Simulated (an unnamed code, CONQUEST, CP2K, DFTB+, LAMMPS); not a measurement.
# Liquid (Rb,Cs)F at 990 K (72 atoms) in DFTB+

Aim: run liquid (Rb,Cs)F at 990 K (72 atoms) in DFTB+ and see how near its forces come to a plane-wave reference.

Main program and level: DFTB+ 25.1; the method is named at each step.

### Step 1. Starting point

The cell holds 72 atoms: 18 Rb, 18 Cs and 36 F. Cell: a = 13.496 Å, b = 13.496 Å, c = 13.496 Å, α = 90.0°, β = 90.0°, γ = 90.0°. 72 atoms (18 Rb, 18 Cs, 36 F) placed at random at 3.12 g/cm³, melted at 1800 K for 10 ps at fixed volume with the Lennard-Jones and Coulomb ion parameters for SPC/E (Joung and Cheatham, J. Phys. Chem. B 112, 9020 (2008)), full charges. Snapshot at the end of a hold of 20 ps at 990 K and fixed volume.

Coordinates:

```cif
data_structure
_symmetry_space_group_name_H-M 'P 1'
_symmetry_Int_Tables_number 1
_cell_length_a 13.4964
_cell_length_b 13.4964
_cell_length_c 13.4964
_cell_angle_alpha 90.000
_cell_angle_beta 90.000
_cell_angle_gamma 90.000
_cell_volume 2458.41
loop_
_atom_site_label
_atom_site_type_symbol
_atom_site_fract_x
_atom_site_fract_y
_atom_site_fract_z
_atom_site_occupancy
Rb1 Rb 0.61483 0.22973 0.71275 1
Rb2 Rb 0.07750 0.24564 0.08957 1
Rb3 Rb 0.92952 0.85953 0.08649 1
Rb4 Rb 0.09992 0.96742 0.87134 1
Rb5 Rb 0.34366 0.37615 0.59768 1
Rb6 Rb 0.66336 0.32982 0.09271 1
Rb7 Rb 0.48404 0.57984 0.28588 1
Rb8 Rb 0.48114 0.58808 0.53312 1
Rb9 Rb 0.84359 0.11137 0.91556 1
Rb10 Rb 0.88698 0.47248 0.24250 1
Rb11 Rb 0.81775 0.50027 0.94653 1
Rb12 Rb 0.73290 0.84447 0.73543 1
Rb13 Rb 0.01849 0.80477 0.51380 1
Rb14 Rb 0.13568 0.21955 0.45016 1
Rb15 Rb 0.72500 0.49286 0.67263 1
Rb16 Rb 0.79097 0.05751 0.40888 1
Rb17 Rb 0.32876 0.79788 0.35330 1
Rb18 Rb 0.67911 0.85152 0.00647 1
Cs19 Cs 0.74880 0.70360 0.36743 1
Cs20 Cs 0.99340 0.71072 0.83077 1
Cs21 Cs 0.15788 0.01055 0.21418 1
Cs22 Cs 0.65034 0.31885 0.36526 1
Cs23 Cs 0.41543 0.35941 0.95167 1
Cs24 Cs 0.57641 0.93730 0.22599 1
Cs25 Cs 0.28687 0.41356 0.22831 1
Cs26 Cs 0.99059 0.47145 0.52314 1
Cs27 Cs 0.29444 0.85066 0.09179 1
Cs28 Cs 0.26038 0.96274 0.62257 1
Cs29 Cs 0.02280 0.35404 0.83168 1
Cs30 Cs 0.57653 0.86754 0.55412 1
Cs31 Cs 0.21137 0.19170 0.72247 1
Cs32 Cs 0.39202 0.11724 0.35291 1
Cs33 Cs 0.10545 0.60432 0.10889 1
Cs34 Cs 0.31722 0.76167 0.76135 1
Cs35 Cs 0.54002 0.58079 0.84816 1
Cs36 Cs 0.48120 0.07513 0.88326 1
F37 F 0.58899 0.07531 0.37420 1
F38 F 0.37135 0.95246 0.21889 1
F39 F 0.04155 0.06008 0.06975 1
F40 F 0.68325 0.50746 0.31123 1
F41 F 0.09983 0.45541 0.25219 1
F42 F 0.14172 0.94931 0.42701 1
F43 F 0.76932 0.83049 0.20691 1
F44 F 0.47373 0.78783 0.93600 1
F45 F 0.48137 0.37469 0.14146 1
F46 F 0.55618 0.36758 0.57005 1
F47 F 0.29607 0.13936 0.53548 1
F48 F 0.92922 0.63031 0.02301 1
F49 F 0.30777 0.66840 0.17244 1
F50 F 0.61149 0.68416 0.65400 1
F51 F 0.64681 0.41034 0.91591 1
F52 F 0.15243 0.35967 0.63683 1
F53 F 0.36276 0.46044 0.41600 1
F54 F 0.16796 0.38632 0.98358 1
F55 F 0.22103 0.20972 0.25412 1
F56 F 0.95830 0.62453 0.38891 1
F57 F 0.62786 0.05683 0.06268 1
F58 F 0.28783 0.99954 0.81600 1
F59 F 0.78375 0.87618 0.52777 1
F60 F 0.86768 0.31788 0.08280 1
F61 F 0.12999 0.83119 0.70717 1
F62 F 0.37157 0.54531 0.71817 1
F63 F 0.53869 0.73645 0.39801 1
F64 F 0.42822 0.24255 0.78369 1
F65 F 0.90262 0.91740 0.89014 1
F66 F 0.62379 0.02165 0.73452 1
F67 F 0.92834 0.50999 0.73975 1
F68 F 0.97901 0.17018 0.77129 1
F69 F 0.86493 0.28489 0.39259 1
F70 F 0.36166 0.79446 0.56101 1
F71 F 0.73848 0.68848 0.86974 1
F72 F 0.11847 0.80746 0.00527 1
```

The yardstick, on the same geometry:

| Property | Result |
| --- | --- |
| method | Kohn-Sham DFT, PBE, PAW, plane waves (unnamed code); cutoff 420 eV, Γ point, fermi-dirac smearing of 0.05 eV; PAW set soft_2 |
| r.m.s. force component | 0.3733 eV/Å |
| longest force | 2.801 eV/Å |
| pressure | -0.0736 GPa |
| gap (highest filled to lowest empty level) | 3.294 eV |
| SCF cycles | 9 |
| time | 18 s on 4 threads of Intel Xeon 6975P-C (Granite Rapids), shared host |
| CPU time | 50 s |

### Step 2. GFN1-xTB

Method: GFN1-xTB tight binding, diagonalisation.

dftb_in.hsd reads:

```
Geometry = GenFormat {
  <<< geo.gen
}
Driver = {}
Hamiltonian = xTB {
  Method = "GFN1-xTB"
  SccTolerance = 1e-06
  MaxSccIterations = 300
  Mixer = Broyden { MixingParameter = 0.2 }
  Filling = Fermi { Temperature [K] = 580 }
  KPointsAndWeights = { 0.0 0.0 0.0 1.0 }
}
Analysis {
  PrintForces = Yes
  MullikenAnalysis = Yes
}
ParserOptions { ParserVersion = 14 }
```

geo.gen reads:

```
72 F
Rb Cs F
1 1 0.61483 0.22973 0.71275
2 1 0.07750 0.24564 0.08957
3 1 0.92952 0.85953 0.08649
4 1 0.09992 0.96742 0.87134
5 1 0.34366 0.37615 0.59768
6 1 0.66336 0.32982 0.09271
7 1 0.48404 0.57984 0.28588
8 1 0.48114 0.58808 0.53312
9 1 0.84359 0.11137 0.91556
10 1 0.88698 0.47248 0.24250
11 1 0.81775 0.50027 0.94653
12 1 0.73290 0.84447 0.73543
13 1 0.01849 0.80477 0.51380
14 1 0.13568 0.21955 0.45016
15 1 0.72500 0.49286 0.67263
16 1 0.79097 0.05751 0.40888
17 1 0.32876 0.79788 0.35330
18 1 0.67911 0.85152 0.00647
19 2 0.74880 0.70360 0.36743
20 2 0.99340 0.71072 0.83077
21 2 0.15788 0.01055 0.21418
22 2 0.65034 0.31885 0.36526
23 2 0.41543 0.35941 0.95167
24 2 0.57641 0.93730 0.22599
25 2 0.28687 0.41356 0.22831
26 2 0.99059 0.47145 0.52314
27 2 0.29444 0.85066 0.09179
28 2 0.26038 0.96274 0.62257
29 2 0.02280 0.35404 0.83168
30 2 0.57653 0.86754 0.55412
31 2 0.21137 0.19170 0.72247
32 2 0.39202 0.11724 0.35291
33 2 0.10545 0.60432 0.10889
34 2 0.31722 0.76167 0.76135
35 2 0.54002 0.58079 0.84816
36 2 0.48120 0.07513 0.88326
37 3 0.58899 0.07531 0.37420
38 3 0.37135 0.95246 0.21889
39 3 0.04155 0.06008 0.06975
40 3 0.68325 0.50746 0.31123
41 3 0.09983 0.45541 0.25219
42 3 0.14172 0.94931 0.42701
43 3 0.76932 0.83049 0.20691
44 3 0.47373 0.78783 0.93600
45 3 0.48137 0.37469 0.14146
46 3 0.55618 0.36758 0.57005
47 3 0.29607 0.13936 0.53548
48 3 0.92922 0.63031 0.02301
49 3 0.30777 0.66840 0.17244
50 3 0.61149 0.68416 0.65400
51 3 0.64681 0.41034 0.91591
52 3 0.15243 0.35967 0.63683
53 3 0.36276 0.46044 0.41600
54 3 0.16796 0.38632 0.98358
55 3 0.22103 0.20972 0.25412
56 3 0.95830 0.62453 0.38891
[... 16 atom lines left out ...]
0.0 0.0 0.0
13.49640 0.00000 0.00000
0.00000 13.49640 0.00000
0.00000 0.00000 13.49640
```

Command:

```console
$ OMP_NUM_THREADS=1 dftb+ > output.txt
```

Output:

```text
Reading input file 'dftb_in.hsd'
Parser version: 14
--------------------------------------------------------------------------------
Processed input in HSD format written to 'dftb_pin.hsd'
Starting initialization...
--------------------------------------------------------------------------------
WARNING!
-> Dipole printed for extended system : value printed is not well defined
Mode:                        Static calculation
Self consistent charges:     Yes
SCC-tolerance:                 0.100000E-05
Max. scc iterations:                    300
Shell resolved Hubbard:      Yes
Spin polarisation:           No
Nr. of up electrons:           144.000000
Nr. of down electrons:         144.000000
Periodic boundaries:         Yes
Electronic solver:           Relatively robust
Mixer:                       Broyden mixer
Mixing parameter:                  0.200000
Nr. of chrg. vec. in memory:            300
Max. SCC-cycles:                        300
tblite library version:      0.3.0
-> parametrization:          GFN1-xTB
-> repulsion:                Yes
-> dispersion:               Yes
-> halogen bonding:          Yes
-> electrostatics:           Yes
   -> isotropic:             Yes
   -> anisotropic:           No
   -> third-order:           Yes
Electronic temperature:              0.183675E-02 H      0.499806E-01 eV
Initial charges:             Set automatically (system chrg:   0.000E+00)
Included shells:            Rb:  s, p
                            Cs:  s, p
                             F:  s, p
K-points and weights:           1:  0.000000  0.000000  0.000000     1.000000
K-points in absolute space:     1:  0.000000  0.000000  0.000000
Extra options:
                             Mulliken analysis
                             Force calculation
Force type                   original
--------------------------------------------------------------------------------
***  Geometry step: 0
 iSCC Total electronic   Diff electronic      SCC error
    1   -0.19695659E+03    0.00000000E+00    0.10709008E+01
    2   -0.19787064E+03   -0.19695659E+03    0.86579106E+00
    3   -0.13185047E+03   -0.91405039E+00    0.52471471E+01
    4   -0.95435331E+02    0.66020170E+02    0.57372112E+01
    5   -0.96988206E+02    0.36415136E+02    0.58628477E+01
    6   -0.96708326E+02   -0.15528752E+01    0.59016929E+01
    7   -0.97118465E+02    0.27988050E+00    0.58031030E+01
    8   -0.12580001E+03   -0.41013915E+00    0.57138966E+01
    9   -0.17578069E+03   -0.28681546E+02    0.56423436E+01
   10   -0.18676076E+03   -0.49980680E+02    0.47761177E+01
   11   -0.18943748E+03   -0.10980071E+02    0.42848784E+01
   12   -0.18997793E+03   -0.26767222E+01    0.43352959E+01
[...]
>> Charges saved for restart in charges.bin
[...]
>> Charges saved for restart in charges.bin
[...]
>> Charges saved for restart in charges.bin
[...]
>> Charges saved for restart in charges.bin
[...]
95   -0.19932417E+03    0.58211441E-07    0.57728671E-05
   96   -0.19932417E+03    0.74356279E-07    0.10783234E-04
   97   -0.19932417E+03   -0.22810951E-07    0.95518333E-05
   98   -0.19932417E+03    0.65828658E-08    0.38901865E-05
>> Charges saved for restart in charges.bin
   99   -0.19932417E+03    0.24380086E-07    0.28675459E-06
Total Energy:                     -198.8227631378 H        -5410.2427 eV
Extrapolated to 0K:               -198.8268052815 H        -5410.3526 eV
Total Mermin free energy:         -198.8308474252 H        -5410.4626 eV
Force related energy:             -198.8308474252 H        -5410.4626 eV
Volume:                              0.165902E+05 au^3   0.245841E+04 A^3
Pressure:                            0.125757E-03 au     0.369988E+10 Pa
```

detailed.out:

```text
Fermi distribution function
Calculation with static geometry
********************************************************************************
 iSCC Total electronic   Diff electronic      SCC error
   99   -0.19932417E+03    0.24380086E-07    0.28675459E-06
********************************************************************************
 Total charge:    -0.00000000
 Atomic gross charges (e)
 Atom           Charge
    1       0.38853215
    2       0.48125139
    3       0.45149812
    4       0.71675487
    5       0.38796651
    6       0.49908678
    7       0.47659325
    8       0.66060368
    9       0.40670730
   10       0.54240911
   11       0.59666737
   12       0.42633058
[...]
68      -0.58479574
   69      -0.57869120
   70      -0.51481877
   71      -0.54782986
   72      -0.56006535
Fermi level:                        -0.3645850982 H           -9.9209 eV
Band energy:                      -132.4658076401 H        -3604.5780 eV
TS:                                  0.0080842874 H            0.2200 eV
Band free energy (E-TS):          -132.4738919275 H        -3604.7980 eV
Extrapolated E(0K):               -132.4698497838 H        -3604.6880 eV
Input / Output electrons (q):    288.0000000000    288.0000000000
Energy H0:                        -201.4733123223 H        -5482.3678 eV
Energy SCC:                          2.1491383346 H           58.4810 eV
Total Electronic energy:          -199.3241739877 H        -5423.8867 eV
Repulsive energy:                    0.6675380276 H           18.1646 eV
Halogen correction energy:           0.0000000000 H            0.0000 eV
Total energy:                     -198.8227631378 H        -5410.2427 eV
Extrapolated to 0:                -198.8268052815 H        -5410.3526 eV
Total Mermin free energy:         -198.8308474252 H        -5410.4626 eV
Force related energy:             -198.8308474252 H        -5410.4626 eV
Non-constrained calculation
SCC converged
Total Forces
    1      0.014666538996      0.006124888425     -0.029735731424
    2     -0.008231917160      0.011296234010      0.004759247774
    3      0.028435632511     -0.003298679467      0.017606030585
    4      0.005063583597      0.007896097074      0.008646142228
    5      0.017046543156      0.004499189931     -0.008700989074
    6     -0.000102275794     -0.018265282334     -0.005343583087
    7      0.039234663089      0.010803558045     -0.078578505367
    8      0.015583276293      0.030085602330      0.073115135276
    9     -0.002207165163      0.001561122493      0.000515349728
   10     -0.001661629253     -0.006687879484      0.000266387822
   11     -0.000886805054      0.014487232660      0.004786706874
[...]
68     -0.008928668065      0.004149449299      0.002400373360
   69      0.000284727768     -0.002332085291     -0.001264433619
   70      0.000671111978      0.000430127303     -0.006069362695
   71     -0.002650443378      0.002998223289     -0.000938000144
   72      0.002559128012      0.001884362186      0.002127390702
Total stress tensor
      0.000095072172     -0.000038608284     -0.000017363111
     -0.000038608284      0.000132526648      0.000013509529
     -0.000017363111      0.000013509529      0.000149670762
Total lattice derivs
     -0.061842490427      0.025113893967      0.011294346093
      0.025113893967     -0.086205855714     -0.008787670736
      0.011294346093     -0.008787670736     -0.097357748952
Maximal derivative component:        0.137642E+00 au
Volume:                              0.165902E+05 au^3
Pressure:                            0.125757E-03 au     0.369988E+10 Pa
Warning: dipole moment is not defined absolutely!
Dipole moment:  -18.53243751   11.66026638   14.89359791 au
Dipole moment:  -47.10476141   29.63744330   37.85575296 Debye
```

Banners, paths, timers and routine set-up lines are dropped from the logs unmarked, and long logs keep their key lines alone; longer cuts are marked.

Against the reference:

| Item | Value |
| --- | --- |
| r.m.s. force component | 1.633 eV/Å |
| r.m.s. difference of force components | 1446 meV/Å |
| longest difference of force vectors | 9054 meV/Å |
| force difference over r.m.s. force | 387.4 % |
| slope of forces against the reference's | 2.56 |
| correlation of force components | 0.5853 |
| pressure | 3.7 GPa |
| pressure difference | 3.773 GPa |

Length of the force difference by element (eV/Å):

| element | atoms | mean | most |
| --- | --- | --- | --- |
| Cs | 18 | 3.2 | 9.1 |
| F | 36 | 0.47 | 1.5 |
| Rb | 18 | 1.6 | 7.8 |

Local excerpt of 9 atoms (numbers count through the whole input) about Rb18, whose charge lies farthest from its element's mean; x, y, z are measured from there.

| atom | x | y | z | distance (Å) | bonds | Mulliken charge (e) | Fx | Fy | Fz (eV/Å) |
| --- | --- | --- | --- | --- | --- | --- | --- | --- | --- |
| Rb18 | 0.00 | 0.00 | 0.00 | 0.00 | 4 | 0.11 | -0.95 | -0.78 | -2.41 |
| F57 | -0.69 | 2.77 | 0.76 | 2.96 | 3 | -0.59 | -0.05 | -0.10 | 0.19 |
| F43 | 1.22 | -0.28 | 2.71 | 2.98 | 4 | -0.59 | 0.00 | 0.03 | -0.10 |
| F71 | 0.80 | -2.20 | -1.85 | 2.98 | 5 | -0.55 | -0.14 | 0.15 | -0.05 |
| F44 | -2.77 | -0.86 | -0.95 | 3.05 | 4 | -0.64 | 0.02 | 0.06 | -0.03 |
| Cs24 | -1.39 | 1.16 | 2.96 | 3.47 | 5 | 0.63 | -0.89 | 0.62 | 2.76 |
| F65 | 3.02 | 0.89 | -1.57 | 3.52 | 5 | -0.53 | -0.10 | 0.04 | -0.01 |
| Rb3 | 3.38 | 0.11 | 1.08 | 3.55 | 5 | 0.45 | 1.46 | -0.17 | 0.91 |
| Rb12 | 0.73 | -0.10 | -3.66 | 3.73 | 5 | 0.43 | 5.94 | -0.96 | 5.75 |

Forces lie 387 % from the reference's; the SCF took 99 steps.

### Step 3. Outcome

* force difference from the reference: DFTB+ GFN1-xTB, 387 %

In words: Tight binding differs by 387 % (DFTB+ GFN1-xTB); it is another model, with fitted parameters of its own, and the xTB methods hold dispersion. DFTB+ GFN1-xTB needed 99 SCF steps. DFTB+ GFN1-xTB: at 387 %, too far off to be of use; its pressure misses by +3.8 GPa. Periodic xTB results under one method name differ between programs and library versions (DFTB+ here holds tblite 0.3). The frame stands for 990 K, but pressures are static and levels are smeared at 580 K. The network of bonds at the start is that of the classical potential that made the cell, and needn't be the one that DFT or experiment would give. The ion parameters were fitted for water, not for melts, so the starting structure of this cell may lie well off the real melt's. The electronic-structure runs sample only Γ, in a cell whose shortest periodic width is 13 Å. Spin–orbit coupling is left out, which matters for the levels of the heavy elements.

[Also dropped from logs without a mark: logging warnings of Python, and SIESTA's first energy breakdown and zero terms.]

[Logs are printed without paths, hosts, clocks, repeated set-up lines and the standing remarks that a program may print on its own settings, such as how far it seeks lower states.]

[Hosts, paths, dates, database ids (printed as entryN), source tags and the programs' standing remarks are cut or masked in the printed files.]
